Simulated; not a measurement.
# SiC (P6_3mc): Ni_Si, q = −1, part 2 of 2

One charge state (−1) of a substitutional impurity in SiC (P6_3mc), run in a cell of 108 host atoms with 1 Si taken out and 1 Ni put in.

Plane-wave PAW DFT, r2SCAN; relaxation and single points of a defect supercell at fixed charge in a uniform background.

So far: Starting point; Geometry, r2SCAN.

## (2) Geometry, r2SCAN (continued)

Level of this step: plane-wave PAW DFT, r2SCAN; relaxation of all atoms of a defect supercell at fixed charge in a uniform background; PAW set soft_1.

Relaxation path:

```tsv
step	energy less that of the first step (eV)	largest force component (eV/Å)
1	0.0000	2.3484
2	-2.9942	1.2465
3	-3.9116	0.1870
4	-3.9193	0.0999
5	-3.9231	0.0199
6	-3.9231	0.0208
7	-3.9233	0.0108
```

The atoms that moved most (Å, from the sites as typed, ahead of the random displacement, the mean shift of all atoms taken out):

```tsv
atom	dx	dy	dz	length
C59	-0.025	-0.084	0.025	0.091
C107	0.055	0.056	0.019	0.081
C71	-0.060	0.028	0.036	0.076
C104	0.003	0.001	-0.073	0.073
Si29	-0.023	0.017	0.001	0.029
Si99	-0.004	0.006	-0.023	0.024
Si89	-0.018	0.013	-0.002	0.022
Si62	0.009	-0.006	0.011	0.016
```

The largest force component ends at 0.0108 eV/Å, within the tolerance of 0.02 eV/Å. The energy fell by 3.92 eV, counted from the randomly displaced start.

Neighbours of Ni101 at the end:

```tsv
atom	distance (Å)
C71	1.960
C59	1.962
C107	1.966
C104	1.979
Si89	3.052
Si51	3.057
Si29	3.058
Si99	3.058
Si63	3.070
Si65	3.071
Si53	3.071
Si77	3.072
Si50	3.077
Si62	3.078
Si5	3.079
Si98	3.086
```

## (3) Levels and charges at this geometry

The relaxed structure is kept and the sampling changed to a 2×2×2 shifted mesh. This run also reports how far each state near the gap is spread, and the spin density at the nuclei.

The sampling is now a 2×2×2 shifted mesh.

Input file qm1_M1.point/input.yaml:

```yaml
crystal:
  checkpoint: "../qm1_M1.relax.run"
  host: checkpoint
total_charge: -1
basis:
  ecutwfc: 500
  xc_grid: 2
hamiltonian:
  xc: r2scan
  pseudopotentials: { kind: paw, paw: { folder: soft_1 } }
kpoints:
  mp_grid: { grid: [2, 2, 2], shift: [0.5, 0.5, 0.5] }
magnetization:
  spin_polarized: true
  initial_magnetization: 1
  spin_locking: { lock_magnetization: hard }
scf:
  occupations: { method: fermi_dirac, width: 0.01 }
  max_iter: 100
output:
  forces: true
  eigenvalues: true
  charged_corrections:
    epsilon: [7.09, 7.09, 7.35]
    static_epsilon: [10.43, 10.43, 10.95]
    defect_position: [0.666667, 0.666667, 0.499722]
  eigenstates: { localisation: true }
  populations: true
  efg: {}
  band_densities: [{ bands: [v1, v1] }, { bands: [c1, c1] }]
  write_density: true
  write_potential: true
  volumetric_format: npy
checkpoint:
  read: "../qm1_M1.relax.run"
  write: "../qm1_M1.point.run"
  compress: false
  write_wavefunctions: false
  write_every: 100000
```

On the command line:

```
> dft run input.yaml --threads 4 --pin off --max-ram 15073MiB --backend cpu --events-out ev --progress --plain --runs-dir out
```

Numbers of over 12 decimals in the logs are rounded to 6 here.

The program printed:

```text
[...]
crystal.checkpoint: the structure is that of <dir>, a `relax` run, at its step 7: its result, under r2scan at a charge of -1 e; 108 atoms read, 0 with a starting moment; crystal.structure_sha256 for this input is
[...]
Crystal: 108 atoms, lattice volume = 1116.095 Å³
Basis set: ecut = 500 eV, 28399 PW (Γ), exchange–correlation on 144×144×240 points (8 copies of the dense FFT grid, shifted against one another)
Bands: 332, of which v1, the nominal top of the filled ones, is band 224 counted from 1 (223 counted from 0)
Symmetry: 1 space group operations
[...]
k-points: 4 of 8 (time reversal used)
[...]
Stability of the state it starts from, as read at its close in the collinear treatment: not read, because the mixer in use, unlike msr1, does not test its closes by its own steps (another_mixer); its run was given moments
Starting moments: Σ|m| = 1 μB on 108 of 108 sites; this step starts from the density that it was given
[...]
SCF iter  16: F=-53323.289286 eV  HF=-53323.289286 eV  |F-HF|=1.05e-7  |Δ(HF+E_count)|=   1.87e-7  Δρ=8.01e-7 (↑4.25e-7 ↓8.01e-7)  dr2=3.41e-9  dr2_τ=6.71e-11  dr2_m=2.16e-9  M=1.000 μB ∫|m|=2.138 μB  ethr=1.91e-12  ⟨swp⟩=9.5  Hψ=14521  notcnv=0
SCF 1 converged in 16 iterations: F = -53323.289286 eV  dr2 = 3.41e-9
[...]
this state was not tested for a lower state beside it, because the mixer in use, unlike msr1, does not test its closes by its own steps (another_mixer; see scf.mixing.algorithm and scf.lower_state_search)
SCF converged after 16 iterations
Magnetization: 1.0000 μB (224.0000 up, 223.0000 down)
Absolute magnetization: 2.2652 μB (∫|ρ↑−ρ↓|, with the PAW one-centre terms)
[...]
Per-site moments (μB) at R_I (Å): [(1.0689177235818636e-6, 0.776275), (-9.282042830709337e-5, 0.775572), (0.000128869, 0.775784), [... 105 left out ...]
Free energy (F): -53323.289286 eV
[...]
Internal energy: -53323.289286 eV  (E = F + TS)
E sigma→0 (E₀):  -53323.289286 eV
Fermi energy:    10.695720 (↑ 10.610311, ↓ 10.866442) eV
[...]
--- Forces (eV/Å), atoms counted from 1 ---
  atom   1  Si     0.05098714    -0.02552959     0.04335478
  atom   2  Si    -0.03441713     0.02192191     0.01743398
  [... 2 atoms left out ...]
  atom   5  Si    -0.21643002     0.12817348    -0.18257330
  [... 23 atoms left out ...]
  atom  29  Si     0.10998982    -0.05422108     0.02909122
  [... 29 atoms left out ...]
  atom  59  C      0.31047151    -0.00982987     0.21021127
  [... 11 atoms left out ...]
  atom  71  C     -0.16496831     0.13684243    -0.11711191
  [... 5 atoms left out ...]
  atom  77  Si    -0.05925567    -0.13923621     0.05203663
  [... 11 atoms left out ...]
  atom  89  Si     0.04351615    -0.06783031     0.06378564
  [... 9 atoms left out ...]
  atom  99  Si     0.04459632    -0.04347839     0.11652982
  [... 1 atom left out ...]
  atom 101  Ni    -0.02697998    -0.00552019    -0.03177745
  [... 2 atoms left out ...]
  atom 104  C     -0.03102896     0.06451313    -0.15845080
  [... 2 atoms left out ...]
  atom 107  C      0.11975898    -0.25159496     0.12597545
  [... 1 atom left out ...]
  max |Σ_I F_I| component: 8.60e-2 eV/Å
--- PAW observables at the nuclei: V_zz in 10²¹ V/m², potentials from the cell's mean, atoms counted from 1 ---
  [... 8 lines on atoms farther from the defect left out ...]
  atom   5  Si V_zz =    -1.450547   η = 0.1424   by run symmetry: allowed
            electrostatic potential = -1361.788261 V   contact ρ = 12850.839720 e/Å³   contact ρ_s (e/Å³): all electrons -0.220539, valence -0.215522
  [... 46 lines on atoms farther from the defect left out ...]
  atom  29  Si V_zz =    -1.268180   η = 0.1426   by run symmetry: allowed
[...]
atom  59  C  V_zz =    +0.598743   η = 0.2484   by run symmetry: allowed
[...]
atom  71  C  V_zz =    +0.427239   η = 0.1813   by run symmetry: allowed
[...]
atom  77  Si V_zz =    -1.109144   η = 0.2866   by run symmetry: allowed
[...]
atom  89  Si V_zz =    -0.969830   η = 0.2439   by run symmetry: allowed
[...]
atom  99  Si V_zz =    -1.425931   η = 0.2117   by run symmetry: allowed
[...]
atom 101  Ni V_zz =    -1.566986   η = 0.6415   by run symmetry: allowed
[...]
atom 104  C  V_zz =    +0.345754   η = 0.3547   by run symmetry: allowed
[...]
atom 107  C  V_zz =    +0.271322   η = 0.3139   by run symmetry: allowed
[...]
F Makov-Payne    = n/a  (the rows are of the electrons' constant alone; dft place-levels tells what screens the charge)
[...]
--- Band table (eV; the first three rows and the last of 8) ---
[...]
[... further k-points left out ...]
--- Löwdin populations: 108 sites ---
  site symbol       q [e]    m [muB]
     0     Si      2.9395     0.0000
     1     Si      2.9400    -0.0001
  [... 2 atoms left out ...]
     4     Si      2.9553    -0.0098
  [... 23 atoms left out ...]
    28     Si      2.9650     0.0055
  [... 29 atoms left out ...]
    58      C      4.9798    -0.2969
  [... 11 atoms left out ...]
    70      C      4.9819     0.1765
  [... 5 atoms left out ...]
    76     Si      2.9638    -0.0117
  [... 11 atoms left out ...]
    88     Si      2.9669     0.0106
  [... 9 atoms left out ...]
    98     Si      2.9651     0.0028
  [... 1 atom left out ...]
   100     Ni     17.0264     0.5654
  [... 2 atoms left out ...]
   103      C      5.0094     0.1906
  [... 2 atoms left out ...]
   106      C      4.9999     0.2034
  [... 1 atom left out ...]
  spilling = 0.010184 (of n_electrons = 447.000000)
--- Band densities, each state counted as filled ---
  window                                       electrons  max residual (eV)  cut levels
  bands: [v1, v1]                    1.000000 + 1.000000             8.5e-5           0
  bands: [c1, c1]                    1.000000 + 1.000000             4.6e-4           0
```

It took 8.7 min on 4 threads of Intel Xeon 6975P-C (Granite Rapids), shared host; peak memory 9.5 GiB; 29 min of CPU time.

The column dr2 measures how far the density is from self-consistency, as an energy; F and HF (Harris–Foulkes) agree once it is small.

Under r2SCAN at a 2×2×2 shifted mesh the largest force component on this structure is 0.31 eV/Å, so it isn't at rest in these settings.

States next to the filling edge at the first k-point, on the run's own zero (eigenstates.tsv). The participation number counts the atoms that a state is spread over, of 108; bands count from 0.

```tsv
spin	band	energy (eV)	occupation	participation	largest share on	share
down	217	8.858	1.00	65.2	Ni101	0.06
down	218	8.970	1.00	70.4	Ni101	0.04
down	219	9.058	1.00	33.5	Ni101	0.14
down	220	9.180	1.00	6.4	Ni101	0.39
down	221	9.245	1.00	5.2	Ni101	0.43
down	222	10.224	1.00	5.3	Ni101	0.38
down	223	11.218	0.00	4.6	Ni101	0.44
down	224	11.309	0.00	4.3	Ni101	0.45
down	225	12.299	0.00	76.2	Si76	0.02
down	226	12.356	0.00	70.2	Si4	0.03
down	227	12.623	0.00	78.8	Si87	0.03
up	218	8.919	1.00	29.1	Ni101	0.16
up	219	8.955	1.00	31.2	Ni101	0.14
up	220	9.041	1.00	30.9	Ni101	0.14
up	221	9.127	1.00	37.3	Ni101	0.13
up	222	10.104	1.00	6.5	Ni101	0.32
up	223	10.252	1.00	8.0	Ni101	0.28
up	224	10.884	0.00	5.1	Ni101	0.40
up	225	12.290	0.00	76.9	Si76	0.02
up	226	12.327	0.00	77.7	Si4	0.02
up	227	12.617	0.00	81.0	Si39	0.02
up	228	12.666	0.00	71.8	Si15	0.03
```

Under r2SCAN at the first k-point of a 2×2×2 shifted mesh, the highest filled state is spin up, spread over 8 of 108 atoms, and the lowest empty one, 0.63 eV above it, is spin up, spread over 5 of 108 atoms.

Löwdin populations of the atoms near the centre, and their excess over far atoms of the same element, which can also hold differences between inequivalent host sites (the log counts sites from 0):

```tsv
atom	distance from the centre (Å)	electrons	excess
Ni101	0.01	17.026	-
C107	1.96	5.000	0.018
C71	1.96	4.982	0.000
C104	1.97	5.009	0.028
C59	1.97	4.980	-0.002
Si29	3.05	2.965	0.015
Si89	3.06	2.967	0.017
Si99	3.06	2.965	0.015
```

The largest moments in the atoms' spheres: Ni101 0.56, C59 -0.12, C107 0.08, C104 0.08, C71 0.07, C35 0.03 μB.

Spin density in the ac plane at fractional y = 0.667, through the centre, with atoms of Si and C and Ni within 0.45 Å of it.

Ten even steps from '_' (0.0 e/Å³) to '@' (1.4 e/Å³), each cell a mean:
```
____________________________________________________
____________________________________________________
____________________________________________________
____________________________________________________
____________________________________________________
____________________________________________________
____________________________________________________
____________________________________________________
____________________________________________________
____________________________________________________
__________________________________..________________
________________________________--@@++______________
________________________________::**::______________
____________________________________________________
____________________________________________________
____________________________________________________
____________________________________________________
____________________________________________________
____________________________________________________
____________________________________________________
____________________________________________________
____________________________________________________
____________________________________________________
____________________________________________________
```
Columns run along a (9.2 Å), rows up along c (15.1 Å). Atoms in or near the plane, at fractional coordinates: Si at (0.00, 0.50), Si at (0.00, 0.00), C at (0.00, 0.87), C at (0.00, 0.37), Si at (0.33, 0.50), Si at (0.33, 0.00), C at (0.33, 0.87), C at (0.33, 0.37), Ni at (0.67, 0.50), Si at (0.67, 0.00), C at (0.67, 0.87), C at (0.67, 0.37).

Valence density in the ac plane at fractional y = 0.667, through the centre, with atoms of Si and C and Ni within 0.45 Å of it. It is the smooth field of the valence electrons, not physical close to the nuclei.

Ten steps, logarithmic in the rise over the least value, from '0' (0 e/Å³) to '9' (32 e/Å³), each cell a mean:
```
11100011111100011111000111
22100012222100012221000012
33210123333110123332100123
33211123333211123332111123
11100011111100011111100111
00001000000011000000011000
00112110000122100000122100
00122210000122110000122100
00011100000011100000011000
00000000000000000000000000
01111111001111112321111111
01111111001111137984111110
11100011111100026873100011
22100012221000012221000012
33210123333110123332100123
33211123332211123332111123
11100011111100111111100111
00001000000001000000011000
00012110000122100000122100
00122210000122210000122100
00011100000011100000111000
00000000000000000000000000
01111111001111111011111111
01111111001111111001111110
```
Columns run along a (9.2 Å), rows up along c (15.1 Å). Atoms in or near the plane, at fractional coordinates: Si at (0.00, 0.50), Si at (0.00, 0.00), C at (0.00, 0.87), C at (0.00, 0.37), Si at (0.33, 0.50), Si at (0.33, 0.00), C at (0.33, 0.87), C at (0.33, 0.37), Ni at (0.67, 0.50), Si at (0.67, 0.00), C at (0.67, 0.87), C at (0.67, 0.37).

Electrostatic potential energy in the ac plane at fractional y = 0.667, through the centre, with atoms of Si and C and Ni within 0.45 Å of it. With pseudopotentials it is smooth inside the atoms' cores, unlike the true potential.

Values in eV, 13 rows by 16 columns, each cell a mean:
```
-11   0  11   9  -5 -11  -5   9  11   1 -11 -10   6  11   6 -10
-24   2   6   7  -7 -25  -8   7   7   2 -23 -17   6   6   7 -17
  8   9   4   6  10   8   9   5   4   9   8   9   7   3   8   9
 13  11   7   8  12  13  12   8   7  11  13  13  10   7  10  12
 11   8   3   4  10  11  10   5   3   8  11  11   7   2   6  11
  0   8  10  10   5  -1   5  10  11   9   3   4  11  11   9   2
-17  -7  10   7 -16 -14 -16   7  11  -4   1  -5   3  11   1 -19
-11   6  11  11   0 -13   0  11  12   8  -8  -3  11  11   9  -7
-10   4   2   3  -1 -11   0   4   1   3 -12  -8   5   1   5  -7
 13  11   9   9  12  13  12  10   9  12  13  13  11   9  10  13
 12   8   2   4  10  12  10   4   2   9  12  11   6   1   6  11
 10  10   8   9  10  10  10   9   8  10  10  10   9   8  10  10
-12  -3   9   7  -9 -11  -9   7   9  -3 -12 -13   3   9   4 -13
```
Columns run along a (9.2 Å; values clipped at the 3rd and 97th percentile), rows up along c (15.1 Å). Atoms in or near the plane, at fractional coordinates: Si at (0.00, 0.50), Si at (0.00, 0.00), C at (0.00, 0.87), C at (0.00, 0.37), Si at (0.33, 0.50), Si at (0.33, 0.00), C at (0.33, 0.87), C at (0.33, 0.37), Ni at (0.67, 0.50), Si at (0.67, 0.00), C at (0.67, 0.87), C at (0.67, 0.37).

From the caveats of place-levels on the r2SCAN run of this state at a 2×2×2 shifted mesh, each cut to its opening words:

- charge −1 (1 μB): the host's ions (past the first shell or, of a walk that freed a part, those that it held) aren't shown at rest: they stand up to 0.023 Å off their sites, 0.63 [...]
- charge −1 (1 μB): flagged: stability check not made

## (4) What came out

```
charge                                                                 : −1
total moment                                                           : 1.00 μB, locked in the input
energy gained in the first finished relaxation of this state as set up : 3.92 eV, from the randomly displaced start
largest displacement from the ideal sites                              : 0.09 Å
neighbours of Ni101                                                    : C 1.96, C 1.96, C 1.97, C 1.98, Si 3.05, Si 3.06, Si 3.06, Si 3.06, Si 3.07, Si 3.07, Si 3.07, Si 3.07, Si 3.08, Si 3.08 Å
correction by place-levels, image charge and alignment (r2SCAN)        : 0.13 eV
move of Ni101 off its site                                             : 0.02 Å
highest filled state at the first k-point                              : spin up, spread over 8 of 108 atoms
lowest empty state at the first k-point                                : 0.63 eV above it, spin up, spread over 5 of 108 atoms
largest moment in an atom's sphere                                     : 0.56 μB on Ni101
```

What this shows: At charge −1 the cell relaxes by 3.92 eV from its start (a figure that depends in part on that start) in its first finished relaxation; after the last one (r2SCAN) atoms stand up to 0.09 Å from the ideal sites; at the first k-point the highest filled state is spread over 8 of 108 atoms and the lowest empty one lies 0.63 eV above it. place-levels (r2SCAN) holds charge −1 at 1 μB, and puts (0/−1) at 1.15 eV above the valence top, with a gap of 2.37 eV. The energy fell by 3.923 eV from the randomly displaced start; against the sites as typed, C59 ends farthest off, by 0.09 Å, once the mean shift is taken out. Against a neutral run at the same places, place-levels reads the difference in charge as narrow (1.28 Å where it is widest against the cell, wide from 1.39 Å); the carrier so read can be that of either run. What this leaves open: r2SCAN makes the gap too small and tends to spread out bound carriers; force components of up to 0.31 eV/Å remain in a run at the final settings.

[Logs are printed without paths, hosts, clocks, repeated set-up lines and the standing remarks that a program may print on its own settings, such as how far it seeks lower states.]

[Hosts, paths, dates, database ids (printed as entryN), source tags and the programs' standing remarks are cut or masked in the printed files.]

[A defect's name tells the site on which it was built; relaxed atoms can leave that site.]

[For some hosts the program warned that the k-mesh of the response run may be too coarse for force constants and the static dielectric constant; such warnings are not shown here.]
